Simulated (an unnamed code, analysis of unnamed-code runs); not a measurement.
# Al3GaN4 (Pm), nudged elastic band: V_N hop (3.1 Å) (q = +3), part 4 of 5

Wanted: path and barrier of a jump of N in Al3GaN4 (Pm) at charge +3. The case: V_N hop (3.1 Å), in a cell of 96 host atoms with 1 N taken out.

unnamed code; plane-wave PAW DFT, PBEsol; nudged elastic band between two relaxed defect structures at fixed charge in a uniform background.

So far, barrier forward (eV): step 4 (nudged elastic band, charge +3) 2.42.

## Step 5: Single point at the start point, PBEsol, denser k-mesh

Three single points on a mesh of more k-points (start, top, end) test the sampling. The start is shown; top and end are run alike.

This step: plane-wave PAW DFT, PBEsol; single point of a defect supercell on a structure of the PBEsol path.

qp3.start.mesh/input.yaml

```yaml
crystal:
  lattice:
    - [10.08692303, 0.0, 0.00025291]
    - [0.0, 9.39015873, 0.0]
    - [-0.00644803, 0.0, 10.83602103]
  atoms:
    - { symbol: Al, position: [0.24966046, 0.165859, 0.08369054] }
    - { symbol: Al, position: [-0.00114343, 0.16564741, 0.41637141] }
    - { symbol: Al, position: [0.00071446, 1.742e-05, 0.16600414] }
    - { symbol: Ga, position: [0.24838886, -1.296e-05, 0.33156219] }
    - { symbol: "N", position: [0.05520946, 3.372e-05, 0.33328955] }
    - { symbol: "N", position: [0.06151963, 0.16624718, 0.08347302] }
    - { symbol: "N", position: [0.31197158, 0.16634393, 0.41983493] }
    - { symbol: "N", position: [0.31210718, -1.519e-05, 0.16299363] }
    - { symbol: Al, position: [0.24685561, 0.16321082, 0.58095525] }
    - { symbol: Al, position: [-8.784e-05, 0.16510355, 0.91875504] }
    - { symbol: Al, position: [-0.00134337, 1.291e-05, 0.66645554] }
    - { symbol: Ga, position: [0.24865517, 7.63e-06, 0.83330738] }
    - { symbol: "N", position: [0.0554236, 4.126e-05, 0.83256117] }
    - { symbol: "N", position: [0.0604881, 0.1649377, 0.58283085] }
    - { symbol: "N", position: [0.31361818, 0.16658261, 0.91951361] }
    - { symbol: "N", position: [0.31312219, -2.382e-05, 0.66287249] }
    - { symbol: Al, position: [0.24921432, 0.49997519, 0.08488225] }
    - { symbol: Al, position: [0.00373021, 0.50005174, 0.4091907] }
    - { symbol: Al, position: [-0.0001392, 0.33256813, 0.16394192] }
    - { symbol: Ga, position: [0.24646727, 0.32850581, 0.33089027] }
    - { symbol: "N", position: [0.055097, 0.33172472, 0.3317283] }
    - { symbol: "N", position: [0.06093781, 0.50001924, 0.0838191] }
    - { symbol: "N", position: [0.3081522, 0.5000668, 0.42095208] }
    - { symbol: "N", position: [0.31247162, 0.33324574, 0.16338847] }
    - { symbol: Al, position: [0.24386603, 0.49997829, 0.58341066] }
    - { symbol: Al, position: [-0.00077775, 0.50003367, 0.91887898] }
    - { symbol: Al, position: [0.00446641, 0.32580765, 0.66987487] }
    - { symbol: Ga, position: [0.24642367, 0.33368317, 0.83833998] }
    - { symbol: "N", position: [0.05516699, 0.33291966, 0.83516461] }
    - { symbol: "N", position: [0.04913571, 0.50002616, 0.583416] }
    - { symbol: "N", position: [0.31228352, 0.50006345, 0.92083358] }
    - { symbol: "N", position: [0.30692681, 0.33417215, 0.66288537] }
    - { symbol: Al, position: [0.2496577, 0.83409425, 0.08367385] }
    - { symbol: Al, position: [-0.00115212, 0.83443415, 0.41635672] }
    - { symbol: Al, position: [-0.0001539, 0.66747407, 0.16393657] }
    - { symbol: Ga, position: [0.24647506, 0.67148194, 0.33086984] }
    - { symbol: "N", position: [0.05510048, 0.66836966, 0.33171758] }
    - { symbol: "N", position: [0.06151218, 0.83378934, 0.08346968] }
    - { symbol: "N", position: [0.31198487, 0.83372997, 0.41986371] }
    - { symbol: "N", position: [0.31247303, 0.66672648, 0.16336567] }
    - { symbol: Al, position: [0.24682178, 0.83669195, 0.5809859] }
    - { symbol: Al, position: [-9.095e-05, 0.83499023, 0.91875589] }
    - { symbol: Al, position: [0.00444409, 0.67420095, 0.66986229] }
    - { symbol: Ga, position: [0.24638948, 0.66629943, 0.83833811] }
    - { symbol: "N", position: [0.05512565, 0.66714977, 0.83516557] }
    - { symbol: "N", position: [0.06044333, 0.83507891, 0.58282991] }
    - { symbol: "N", position: [0.31358832, 0.83355046, 0.91948495] }
    - { symbol: "N", position: [0.30690406, 0.66581881, 0.6629294] }
    - { symbol: Al, position: [0.75167394, 0.16567404, 0.08404084] }
    - { symbol: Al, position: [0.49844492, 0.16585332, 0.41570957] }
    - { symbol: Al, position: [0.50037071, 2.745e-05, 0.16731351] }
    - { symbol: Ga, position: [0.74973424, -1.36e-05, 0.33243822] }
    - { symbol: "N", position: [0.55561848, 2.025e-05, 0.33426658] }
    - { symbol: "N", position: [0.56264979, 0.16482097, 0.08407082] }
    - { symbol: "N", position: [0.81110838, 0.16719819, 0.42002802] }
    - { symbol: "N", position: [0.81214351, -1.882e-05, 0.16376892] }
    - { symbol: Al, position: [0.75136433, 0.16647467, 0.58287325] }
    - { symbol: Al, position: [0.50080418, 0.16308387, 0.9213224] }
    - { symbol: Al, position: [0.50124514, 9.67e-06, 0.66522968] }
    - { symbol: Ga, position: [0.75057849, 6.86e-06, 0.83322152] }
    - { symbol: "N", position: [0.55556562, 6.625e-05, 0.83164207] }
    - { symbol: "N", position: [0.56113488, 0.16779462, 0.58245619] }
    - { symbol: "N", position: [0.81209737, 0.16636925, 0.91994528] }
    - { symbol: "N", position: [0.80979327, 1.538e-05, 0.66266778] }
    - { symbol: Al, position: [0.75034189, 0.49997493, 0.08399143] }
    - { symbol: Al, position: [0.48350825, 0.50007118, 0.37934589] }
    - { symbol: Al, position: [0.50078604, 0.33044161, 0.16109832] }
    - { symbol: Ga, position: [0.75102532, 0.33203693, 0.33156021] }
    - { symbol: "N", position: [0.55601281, 0.33190664, 0.33184963] }
    - { symbol: "N", position: [0.56085115, 0.50001519, 0.08380503] }
    - { symbol: "N", position: [0.81318592, 0.50004281, 0.41640471] }
    - { symbol: "N", position: [0.81106019, 0.33326982, 0.16276783] }
    - { symbol: Al, position: [0.8126246, 0.49996426, 0.583802] }
    - { symbol: Al, position: [0.49883951, 0.50003836, 0.9190313] }
    - { symbol: Al, position: [0.48395098, 0.29845722, 0.68420319] }
    - { symbol: Ga, position: [0.75121092, 0.33298664, 0.83495953] }
    - { symbol: "N", position: [0.55605538, 0.33350517, 0.83471498] }
    - { symbol: "N", position: [0.81130387, 0.50003881, 0.9198336] }
    - { symbol: "N", position: [0.81287817, 0.33048489, 0.66523895] }
    - { symbol: Al, position: [0.7516678, 0.83427607, 0.08403063] }
    - { symbol: Al, position: [0.49847243, 0.83422125, 0.41572937] }
    - { symbol: Al, position: [0.50078879, 0.66960949, 0.16109352] }
    - { symbol: Ga, position: [0.75100892, 0.66795432, 0.33156463] }
    - { symbol: "N", position: [0.55601305, 0.66821271, 0.33180095] }
    - { symbol: "N", position: [0.56264234, 0.8352122, 0.0840535] }
    - { symbol: "N", position: [0.81113442, 0.83289729, 0.42001807] }
    - { symbol: "N", position: [0.81105143, 0.66670543, 0.16275844] }
    - { symbol: Al, position: [0.75140811, 0.83347922, 0.58286665] }
    - { symbol: Al, position: [0.50077417, 0.8370514, 0.92129485] }
    - { symbol: Al, position: [0.48394055, 0.70151705, 0.6841591] }
    - { symbol: Ga, position: [0.75121808, 0.66700057, 0.83496901] }
    - { symbol: "N", position: [0.55606708, 0.66657152, 0.83469663] }
    - { symbol: "N", position: [0.56120142, 0.83218477, 0.58249677] }
    - { symbol: "N", position: [0.81207695, 0.83373406, 0.91993245] }
    - { symbol: "N", position: [0.81284592, 0.66946066, 0.66522718] }
total_charge: 3
basis:
  ecutwfc: 420
  xc_grid: 2
hamiltonian:
  xc: pbesol
kpoints:
  mp_grid: { grid: [2, 2, 2], shift: [0.5, 0.5, 0.5] }
scf:
  occupations: { method: fixed }
  max_iter: 150
output:
  forces: true
  eigenvalues: true
checkpoint:
  write: "../qp3.start.mesh.run"
  compress: false
  write_wavefunctions: false
  write_every: 100000
```

Command:

```sh
$ dft run input.yaml --threads 32 --pin off --max-ram 84787MiB --backend cuda --events-out ev --progress --plain --runs-dir out --max-vram 78GiB
```

Numbers of over 12 decimals in the logs are rounded to 6 here.

The program printed:

```text
[...]
Crystal: 95 atoms, lattice volume = 1026.364 Å³
Basis set: ecut = 420 eV, 20007 PW (Γ), exchange–correlation on 144×128×150 points (8 copies of the dense FFT grid, shifted against one another)
Bands: 343, of which v1, the nominal top of the filled ones, is band 248 counted from 1 (247 counted from 0)
Symmetry: 1 space group operations
[...]
k-points: 4 of 8 (time reversal used)
[...]
SCF iter   1: F=—  HF=-81733.073536 eV  |F-HF|=—  |Δ(HF+E_count)|=         —  Δρ=1.41e-2  dr2=4.15e0  ethr=1.77e-3  ⟨swp⟩=5.0  Hψ=4702  notcnv=0  defer=366
[...]
SCF iter   9: F=—  HF=-81731.561184 eV  |F-HF|=—  |Δ(HF+E_count)|=   4.13e-6  Δρ=7.69e-6  dr2=7.35e-7  ethr=5.24e-9  ⟨swp⟩=2.0  Hψ=2004  notcnv=0  defer=140
[...]
SCF 1 converged in 11 iterations: F = -81731.561184 eV  dr2 = 7.97e-8
[...]
SCF converged after 11 iterations
[...]
```

Wall time 2.2 s (1 × NVIDIA GB200 with 32 threads of Arm Neoverse V2, shared host); peak memory 1.4 GiB; 6.4 s of CPU time.

Numbers from this step:

```yaml
free_energy: -81731.5612 eV
```

## Step 6: Barrier from single points, PBEsol, denser k-mesh

Analysis of the runs above: barrier from PBEsol single points on the PBEsol path.

It gives:

```yaml
barrier_forward: 2.425 eV
barrier_backward: 3.239 eV
end_less_start: -0.8145 eV
```

This gives 2.425 eV against the band's 2.422 eV (backward 3.239 against 3.238 eV). This mesh holds only the band's own point and its sign variants, so it tests the average over those and no finer sampling.

## Step 7: Single point at the start point, r2SCAN

Three single points with a meta-GGA, at its higher cutoff of 500 eV, show what it does to the barrier on the path found. The start is shown; top and end are run alike.

This step: plane-wave PAW DFT, r2SCAN; single point of a defect supercell on a structure of the PBEsol path.

qp3.start.r2scan/input.yaml, as its differences from qp3.start.mesh/input.yaml of step 5:

```diff
@@ -103,8 +103,8 @@
 basis:
-  ecutwfc: 420
+  ecutwfc: 500
   xc_grid: 2
 hamiltonian:
-  xc: pbesol
+  xc: r2scan
 kpoints:
-  mp_grid: { grid: [2, 2, 2], shift: [0.5, 0.5, 0.5] }
+  mp_grid: { grid: [1, 1, 1], shift: [0.25, 0.25, 0.25] }
 scf:
@@ -116,3 +116,3 @@
 checkpoint:
-  write: "../qp3.start.mesh.run"
+  write: "../qp3.start.r2scan.run"
   compress: false
```

The program printed:

```text
[...]
Crystal: 95 atoms, lattice volume = 1026.364 Å³
Basis set: ecut = 500 eV, 25977 PW (Γ), exchange–correlation on 150×144×160 points (8 copies of the dense FFT grid, shifted against one another)
Bands: 343, of which v1, the nominal top of the filled ones, is band 248 counted from 1 (247 counted from 0)
Symmetry: 1 space group operations
[...]
k-points: 1
[...]
SCF iter   1: F=—  HF=-83177.998090 eV  |F-HF|=—  |Δ(HF+E_count)|=         —  Δρ=2.27e-2  dr2=6.49e0  dr2_τ=7.01e0  ethr=1.77e-3  ⟨swp⟩=5.0  Hψ=1217  notcnv=0  defer=92
[...]
SCF iter   8: F=—  HF=-83178.414117 eV  |F-HF|=—  |Δ(HF+E_count)|=   5.87e-4  Δρ=2.79e-5  dr2=8.36e-6  dr2_τ=1.19e-6  ethr=1.35e-8  ⟨swp⟩=2.0  Hψ=501  notcnv=0  defer=37
[...]
SCF 1 converged in 10 iterations: F = -83178.414115 eV  dr2 = 6.23e-8
[...]
SCF converged after 10 iterations
[...]
[... 8 atoms left out ...]
  atom  66  Al    -0.03270631     0.00150560    -0.07592036
  [... 2 atoms left out ...]
  atom  69  N     -0.11452027     0.09795934     0.01922242
  [... 5 atoms left out ...]
  atom  75  Al    -0.02846089    -0.07509731     0.04565847
  [... 8 atoms left out ...]
  atom  84  N     -0.11542582    -0.10162544     0.02127479
  [... 5 atoms left out ...]
  atom  90  Al    -0.02748381     0.07612927     0.04825886
  [... 5 atoms left out ...]
  max |Σ_I F_I| component: 7.41e-2 eV/Å
--- Band table (eV) ---
[...]
```

It took 1.8 s on 1 × NVIDIA GB200 with 32 threads; peak memory 1.5 GiB; 4.9 s of CPU time.

Read from the output:

| Quantity | Value |
| --- | --- |
| free energy | -83178.4141 eV |

## Step 8: Barrier from single points, r2SCAN

Analysis of the runs above: barrier from r2SCAN single points on the PBEsol path.

It gives:

| Quantity | Value |
| --- | --- |
| barrier forward | 2.624 eV |
| barrier backward | 3.484 eV |
| end less start | -0.8595 eV |

This gives 2.624 eV against the band's 2.422 eV.

[end of part 4 of 5]

[Logs are printed without paths, hosts, clocks, repeated set-up lines and the standing remarks that a program may print on its own settings, such as how far it seeks lower states.]

[Hosts, paths, dates, database ids (printed as entryN), source tags and the programs' standing remarks are cut or masked in the printed files.]
